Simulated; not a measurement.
# V (Im-3m, 1 atom in the cell): phonon inputs changed, part 2 of 2

Which inputs matter for the phonons of V (Im-3m, 1 atom in the cell), and which break the run?

DFT PBE, scalar-relativistic, plane waves, norm-conserving pseudopotentials.

So far, highest frequency on the path or at a solved wavevector (cm⁻¹): step 2 (the dispersion) 260; step 4 (q mesh 2×2×2, other density grid) 260.

## 5. Test: a typed displacement of 0.08 Å

The change under test: a typed displacement of 0.08 Å. A short step drowns in force noise and a long one picks up anharmonic terms. Against the base run the input also has finite displacements, to which this key belongs, in place of linear response, in a 2×2×2 supercell.

Contents of input.yaml:

```yaml
crystal:
  lattice:
    - [-1.4985150194, 1.4985150194, 1.4985150194]
    - [1.4985150194, -1.4985150194, 1.4985150194]
    - [1.4985150194, 1.4985150194, -1.4985150194]
  atoms:
    - { symbol: V, position: [0.0, 0.0, 0.0] }
kpoints:
  mp_grid: { grid: [20, 20, 20] }
hamiltonian:
  xc: pbe
  pseudopotentials: { kind: nc }
scf:
  occupations: { method: methfessel_paxton, width: 0.2 }
output:
  eigenvalues: true
phonons:
  method: fd
  supercell: [2, 2, 2]
  temperatures: { t_max: 1000, t_step: 50 }
  qpath:
    path:
      - [[0.0, 0.0, 0.0], [0.5, -0.5, 0.5], [0.0, 0.0, 0.5], [0.0, 0.0, 0.0], [0.25, 0.25, 0.25], [0.5, -0.5, 0.5]]
      - [[0.25, 0.25, 0.25], [0.0, 0.0, 0.5]]
    npoints: 10
  amplitude: 0.08
```

Run with:

```
dft run input.yaml --threads 4 --pin off --max-ram 10240MiB --backend cpu --events-out ev --progress --plain --runs-dir out
```

Numbers of over 12 decimals in the logs are rounded to 6 here.

The log of the run:

```text
[...]
Crystal: 8 atoms, lattice volume = 107.680 Å³
Basis set: ecut = 1142.878222 eV, 9453 PW (Γ), exchange–correlation on 120×120×120 points (8 copies of the dense FFT grid, shifted against one another)
Bands: 69, of which v1, the nominal top of the filled ones, is band 52 counted from 1 (51 counted from 0)
Symmetry: 384 space group operations
k-points: 47 of 1000
[...]
SCF iter   1: F=—  HF=-16716.599097 eV  |F-HF|=—  |Δ(HF+E_count)|=         —  Δρ=2.23e-6  dr2=7.22e-10  ethr=9.62e-12  ⟨swp⟩=3.3  Hψ=7539  notcnv=0
[...]
SCF iter   2: F=-16716.599097 eV  HF=-16716.599097 eV  |F-HF|=3.64e-11  |Δ(HF+E_count)|=  2.91e-11  S|Δr|=    0.00e0  Δρ=1.06e-6  dr2=1.04e-10  ethr=1.00e-12  ⟨swp⟩=4.7  Hψ=9448  notcnv=0
SCF 1 converged in 2 iterations: F = -16716.599097 eV  dr2 = 1.04e-10
Symmetry: 8 space group operations
k-points: 102 of 1000 (time reversal used)
iter 1 solved again at ethr=5.69e-5 eV; its pass at ethr=3.10e-3 eV (dr2=5.92e-2 eV) is discarded
[...]
SCF iter  14: F=-16716.576042 eV  HF=-16716.576042 eV  |F-HF|=4.37e-11  |Δ(HF+E_count)|=  5.46e-11  S|Δr|=    0.00e0  Δρ=1.79e-7  dr2=4.63e-11  ethr=1.00e-12  ⟨swp⟩=6.7  Hψ=28208  notcnv=0
SCF 2 converged in 14 iterations: F = -16716.576042 eV  dr2 = 4.63e-11
the harmonic batch is solved at displacements of 0.04 Å and a dr2 threshold of 1.0e-9 eV too, to whose constants those of the typed 0.08 Å and 1.0e-9 eV are held (scf.occupations.method, Limitations)
SCF iter   1: F=—  HF=-16716.599097 eV  |F-HF|=—  |Δ(HF+E_count)|=         —  Δρ=2.23e-6  dr2=7.22e-10  ethr=9.62e-12  ⟨swp⟩=3.3  Hψ=7539  notcnv=0
SCF iter   2: F=-16716.599097 eV  HF=-16716.599097 eV  |F-HF|=3.64e-11  |Δ(HF+E_count)|=  2.91e-11  S|Δr|=    0.00e0  Δρ=1.06e-6  dr2=1.04e-10  ethr=1.00e-12  ⟨swp⟩=4.7  Hψ=9448  notcnv=0
SCF 3 converged in 2 iterations: F = -16716.599097 eV  dr2 = 1.04e-10
[...]
SCF iter  12: F=-16716.593345 eV  HF=-16716.593345 eV  |F-HF|=2.18e-11  |Δ(HF+E_count)|=  8.73e-11  S|Δr|=    0.00e0  Δρ=2.86e-7  dr2=4.62e-11  ethr=1.00e-12  ⟨swp⟩=4.0  Hψ=27981  notcnv=0
SCF 4 converged in 12 iterations: F = -16716.593345 eV  dr2 = 4.62e-11
WARN: the harmonic batch is taken at displacements of 0.04 Å and a dr2 threshold of 1.0e-9 eV from here on, in place of the typed 0.08 Å and 1.0e-9 eV, a step that its levels, its solves or its constants may not bear out (scf.occupations.method, Limitations); of what is allowed (1 % of a squared frequency or a pattern's product, and what the solves leave) the two part by 3.15
[...]
SCF iter   1: F=—  HF=-16716.599097 eV  |F-HF|=—  |Δ(HF+E_count)|=         —  Δρ=2.23e-6  dr2=7.22e-10  ethr=9.62e-12  ⟨swp⟩=3.3  Hψ=7539  notcnv=0
SCF iter   2: F=-16716.599097 eV  HF=-16716.599097 eV  |F-HF|=3.64e-11  |Δ(HF+E_count)|=  2.91e-11  S|Δr|=    0.00e0  Δρ=1.06e-6  dr2=1.04e-10  ethr=1.00e-12  ⟨swp⟩=4.7  Hψ=9448  notcnv=0
SCF 5 converged in 2 iterations: F = -16716.599097 eV  dr2 = 1.04e-10
[...]
SCF iter  12: F=-16716.597660 eV  HF=-16716.597660 eV  |F-HF|=0.00e0  |Δ(HF+E_count)|=  7.28e-12  S|Δr|=    0.00e0  Δρ=7.06e-8  dr2=6.31e-12  ethr=1.00e-12  ⟨swp⟩=4.4  Hψ=23350  notcnv=0
SCF 6 converged in 12 iterations: F = -16716.597660 eV  dr2 = 6.31e-12
the harmonic batch is taken at displacements of 0.02 Å and a dr2 threshold of 1.0e-9 eV from here on, in place of 0.04 Å and 1.0e-9 eV, a step that its levels, its solves or its constants may not bear out (scf.occupations.method, Limitations); of what is allowed (1 % of a squared frequency or a pattern's product, and what the solves leave) the two part by 0.83
SCF converged after 2 iterations
[...]
Free energy (F): -16716.599097 eV
[...]
Internal energy: -16716.601739 eV  (E = F + TS)
E sigma→0 (E₀):  -16716.599757 eV
Entropy (-TS):   0.002642 eV (0.330 meV/atom)
Fermi energy:    16.674444 eV
[...]
--- Band table (eV; the first three rows and the last of 47) ---
  k-point 0: bands = [... 48 lower, 17.0961, 17.0961, 18.3039, 18.3039, 18.3039, 18.3039, 18.3039, 18.3039, ... 13 higher]
  k-point 1: bands = [... 48 lower, 17.0874, 17.1686, 17.8243, 17.9925, 17.9925, 17.9925, 17.9925, 18.0417, ... 13 higher]
  k-point 2: bands = [... 48 lower, 17.0496, 17.0693, 17.3825, 17.3925, 17.3925, 17.3925, 17.3925, 17.4712, ... 13 higher]
  k-point 46: bands = [... 48 lower, 16.1097, 16.1097, 17.5320, 17.5320, 17.5320, 17.5320, 17.5320, 17.5320, ... 13 higher]
--- Phonons: 1 displaced member + reference (amplitude 0.02 Å, Σ member SCF iterations 12) ---
  symmetry images taken by strict's conditions (phonons.symmetry_images: auto; settled by no image being taken that strict refuses)
  ASR residual: 1.329e-5 → 0.000e0 eV/Å²; symmetrization residual: 5.329e-15 eV/Å²
  largest component of a force at the reference: 8.0e-29 eV/Å
  ASR residual per site (eV/Å²): 1.33e-5
  Γ frequencies (cm⁻¹): 0.00 0.00 0.00
[...]
```

Run time: 2.5 min. Hardware: 4 threads of Intel Xeon Platinum 8488C (Sapphire Rapids), shared host; peak memory 2.7 GiB; 9.8 min of CPU time.

Numbers from this step:

| Quantity | Value |
| --- | --- |
| atoms in the supercell | 8 |
| sum-rule residual before enforcement | 1.33e-5 eV/Å² |
| highest frequency on the path or at a solved wavevector | 259.8 cm⁻¹ |

With no gap, or one that is small against the smearing, the frequencies hang on the k mesh and the smearing, most of all near Kohn anomalies.

## 6. Outcome

| Property | Result |
| --- | --- |
| highest frequency, base (4×4×4) | 260 cm⁻¹ |
| highest frequency, coarser exchange-correlation grid (2×2×2) | 260 cm⁻¹ |
| highest frequency, a typed displacement of 0.08 Å (2×2×2) | 260 cm⁻¹ |

**Reading.** With three SCF iterations the run did not converge: too few SCF iterations. With coarser exchange-correlation grid the modes at the wavevectors that both meshes hold move by less than 0.1 cm⁻¹. With no gap, or one that is small against the smearing, the frequencies hang on the k mesh and the smearing, most of all near Kohn anomalies. The phonon runs are without spin polarisation, although the cell has an odd electron count. These are harmonic frequencies at zero temperature: anharmonic shifts, linewidths and thermal expansion are left out.

[Logs are printed without paths, hosts, clocks, repeated set-up lines and the standing remarks that a program may print on its own settings, such as how far it seeks lower states.]

[Hosts, paths, dates, database ids (printed as entryN), source tags and the programs' standing remarks are cut or masked in the printed files.]
